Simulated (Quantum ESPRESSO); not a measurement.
# Pressure coefficient and volume deformation potential of the band gap in cubic HfO₂

Cubic hafnia is the high-temperature fluorite form of HfO₂, which dopants can stabilise at lower temperatures. Anyone who needs its band gap under compression must choose a variable in which to extend a few calculated points: pressure, which is what a load sets, or volume, which is what sets the bond lengths. We fit both laws and test them on a cell more compressed than any used in the fits.

## From bond length to pressure

In the space group Fm-3m, symmetry fixes every atomic site of fluorite. The cell has a single free length, and all bonds scale as V^(1/3). The gap of the static crystal is therefore a function of V alone. For small changes we keep the first order in ln V:

E_g = E₀ + a_V ln(V/V₀)

Here a_V = dE_g/d ln V is the volume deformation potential, taken as constant.

Pressure enters through the bulk modulus, B = −dP/d ln V. Murnaghan's approximation lets it grow linearly, B = B₀ + B′p, where p = P − P₀ is counted from a pivot cell near zero pressure. Integration gives

ln(V/V₀) = −(1/B′) ln(1 + B′p/B₀) = −p/B₀ + B′p²/(2B₀²) − …

Cutting the series after the square, we obtain

E_g = E₀ + αp + βp²

α = −a_V/B₀

β/α = −B′/(2B₀)

The crystal stiffens as it is compressed, so each further GPa changes the volume less. This alone makes the gap shift sublinear. If a_V also varies, with slope a′ = da_V/d ln V, the gap gains a term ½a′[ln(V/V₀)]² ≈ a′p²/(2B₀²), and B′ in the ratio is replaced by B′ + a′/a_V.

Dividing the shift by p turns the parabola into a straight line:

Y = 10³(E_g − E₀)/p = α + βp

With E_g in eV and p in GPa, the factor 10³ gives Y in meV/GPa.

## The calculated cells

| quantity | symbol | value | unit | origin |
| --- | --- | --- | --- | --- |
| gap of the pivot row, nearest zero pressure | E_0 | 3.860 | eV | computed [1] |
| pressure there | P_0 | 0.050 | GPa | computed [1] |
| volume an atom there | V_0 | 10.7794 | Å³ | computed [1] |
| pressure of the withheld cell | P^* | 8.477 | GPa | computed [1] |
| its volume an atom | V^* | 10.4560 | Å³ | from the cell |
| gap of the most compressed fitted row | E_1 | 3.901 | eV | computed [1] |
| its volume an atom | V_1 | 10.6177 | Å³ | computed [1] |
| its pressure | P_1 | 4.106 | GPa | computed [1] |

[1] Computed: Quantum ESPRESSO 7.5, DFT PBE+D3(BJ), scalar-relativistic, plane waves, GBRV ultrasoft pseudopotentials.

All gaps and pressures are computed with density-functional theory (PBE+D3). Four cells are fitted beside the pivot. Those with negative p are stretched, which a calculation can hold. A constant offset in the computed stress cancels in p.

Fitted rows beside the pivot; u = p less its mean, w = Y less its mean; the sums of the last two columns are S_xx and S_xy (computed: Quantum ESPRESSO 7.5, DFT PBE+D3(BJ), scalar-relativistic, plane waves, GBRV ultrasoft pseudopotentials):

| V (Å³ an atom) | E_g (eV) | p (GPa) | Y (meV/GPa) | u | w | u² | u·w |
| --- | --- | --- | --- | --- | --- | --- | --- |
| 10.6177 | 3.901 | 4.056 | 10.1 | 8.6485 | −0.75 | 74.80 | −6.486 |
| 10.9411 | 3.820 | −3.751 | 10.7 | 0.8415 | −0.15 | 0.71 | −0.126 |
| 11.1028 | 3.780 | −7.227 | 11.1 | −2.6345 | 0.25 | 6.94 | −0.659 |
| 11.3184 | 3.728 | −11.448 | 11.5 | −6.8555 | 0.65 | 47.00 | −4.456 |
| sum |  | −18.370 | 43.4 |  |  | 129.45 | −11.727 |
| mean |  | −4.5925 | 10.85 |  |  |  |  |

## The quadratic law in P

The slope of the line is

β = S_xy/S_xx = −11.727/129.45 = −0.0906 meV/GPa²

and its intercept is

α = Ȳ − βp̄ = 10.85 − (−0.0906) × (−4.5925) = 10.43 meV/GPa

The gap opens under pressure, at a slowly falling rate.

Residuals of the line, Y less (intercept + slope × p) (arithmetic):

| p | Y | line | residual |
| --- | --- | --- | --- |
| 4.056 | 10.1 | 10.06 | 0.04 |
| −3.751 | 10.7 | 10.77 | −0.07 |
| −7.227 | 11.1 | 11.08 | 0.02 |
| −11.448 | 11.5 | 11.47 | 0.03 |

The scatter s is the root of the sum of squared residuals divided by n − 2 = 2:

s = 0.062 meV/GPa

The gaps are given to 1 meV, so a difference of two can be off by up to 1 meV. In the compressed row, where p is about 4 GPa, that is about 0.25 meV/GPa in Y. The residuals are smaller than the rounding allows. Since dβ/dY = u/S_xx, the same rounding can move β by about 0.02 meV/GPa², a fifth of its value.

## Is the sublinearity due to stiffening?

The rows on either side of the pivot give the bulk modulus:

B₀ = [4.106 − (−3.701)]/ln(10.9411/10.6177) = 260 GPa

The fitted ratio is

β/α = −0.0906/10.43 = −0.0087 GPa⁻¹

With B′ = 4.5, a chosen typical value, stiffening alone gives

−B′/(2B₀) = −4.5/(2 × 260) = −0.0087 GPa⁻¹

The equality in the last digit is fortunate, given the doubt in β and in B′. A doubt of a fifth in the ratio corresponds to about 1 in B′ + a′/a_V. Stiffening thus accounts for the sublinearity to within roughly that fifth, and a_V is nearly constant.

## The straight line in ln V

The pivot and the most compressed fitted cell give

a_V = (3.901 − 3.860)/ln(10.6177/10.7794) = −2.71 eV

As a check, −a_V/B₀ = 2.71/260 = 0.0104 eV/GPa, or 10.4 meV/GPa, in accord with the fitted α.

## Predicting the withheld cell

The withheld cell lies at

p∗ = 8.477 − 0.050 = 8.427 GPa

The quadratic law predicts

E∗(quadratic) = 3.860 + 8.427 × [10.43 + (−0.0906) × 8.427]/10³

E∗(quadratic) = 3.860 + 8.427 × 9.667/10³ = 3.941 eV

Without the quadratic term, the tangent at the pivot gives

E∗(tangent) = 3.860 + 8.427 × 10.43/10³ = 3.948 eV

The volume law gives

E∗(ln V) = 3.860 + (−2.71) × ln(10.4560/10.7794) = 3.943 eV

The quadratic estimate is an extrapolation, and the distance from the centre of the fitted points enlarges its standard error in Y:

σ_pred = s √[1 + 1/n + (p∗ − p̄)²/S_xx]

σ_pred = 0.062 × √(1 + 1/4 + 13.02²/129.45) = 0.099 meV/GPa

Multiplied by p∗, this is a little under 1 meV in the gap. The calculations are deterministic, so it serves as a yardstick and not as a probability.

| quantity | estimate | reference | unit | estimate less reference |
| --- | --- | --- | --- | --- |
| gap of the withheld cell, quadratic in P | 3.941 | 3.942 (a) | eV | −0.0010 |
| the same, linear in P | 3.948 | 3.942 (a) | eV | +0.0060 |
| the same, linear in ln V | 3.943 | 3.942 (a) | eV | +0.0010 |

(a) Full calculation of the withheld volume, by Quantum ESPRESSO 7.5, DFT PBE+D3(BJ), scalar-relativistic, plane waves, GBRV ultrasoft pseudopotentials.

The reference is a full calculation of the withheld cell at the same level of theory. The quadratic law falls 1 meV below it and the ln V law 1 meV above. With gaps given to 1 meV, the two misses are equal in size and do not rank the laws. The unrounded gaps of the full calculations do: the ln V law then misses by only a few tenths of a meV, while the quadratic law stays about 1 meV too low. The ln V law therefore predicts slightly better. The tangent is 6 meV too high, which is essentially the quadratic term it leaves out.

The difference is so small that in practice the choice rests on what is known. The ln V law needs only two calculated gaps, but it requires the volume of the target cell. The quadratic law needs more cells and then works directly from the pressure.

This agreement tests the two laws, not the computed coefficients against a real crystal. PBE understates the gap itself, typically by a third or so in wide-gap oxides; its change with volume is sounder. Spin–orbit coupling, left out here, could alter α somewhat because hafnium is heavy.

## Where the formula holds

**Pressure.** The first term dropped from the series is (B′p/B₀)²/3 of the linear shift. That is under 1% at the withheld cell and about 4% near 20 GPa, where the full logarithm should replace the parabola. Both laws follow one structure and one pair of band edges. A change of band edge puts a kink in the gap, and a transition to the denser, orthorhombic cotunnite phase makes it jump. Under non-hydrostatic stress, shear deformation potentials are needed as well.

**Temperature.** The formula describes a static cubic lattice. At low temperature, pure cubic hafnia is unstable against a soft oxygen mode that leads to the tetragonal phase; the calculation suppresses this by keeping the symmetry. In the hot crystal, thermal expansion can enter through V, but electron–phonon coupling shifts the gap even at fixed volume.

**Size, doping and coupling.** The crystal must be large enough for quantum confinement to be negligible. Stabilising dopants bring oxygen vacancies and local distortions, so the gap no longer depends on volume alone. In optical absorption, the attraction between electron and hole places the onset below the band gap, and its own pressure dependence adds to α.

Wall times in the study that this comes from, which may hold more runs than are used here (Quantum ESPRESSO's pw.x, PBE+D3(BJ), HfO2, 3 atoms, k-mesh 8×8×8, cutoff 45 Ry), all on 8 MPI ranks of Arm Neoverse V1, shared host:

| run | runs | wall time |
| --- | --- | --- |
| cell relaxation | 1 | 18 s |
| SCF | 6 | 4.4 to 5.5 s each |

[Starting structures of one or more of these runs were taken from the Crystallography Open Database.]
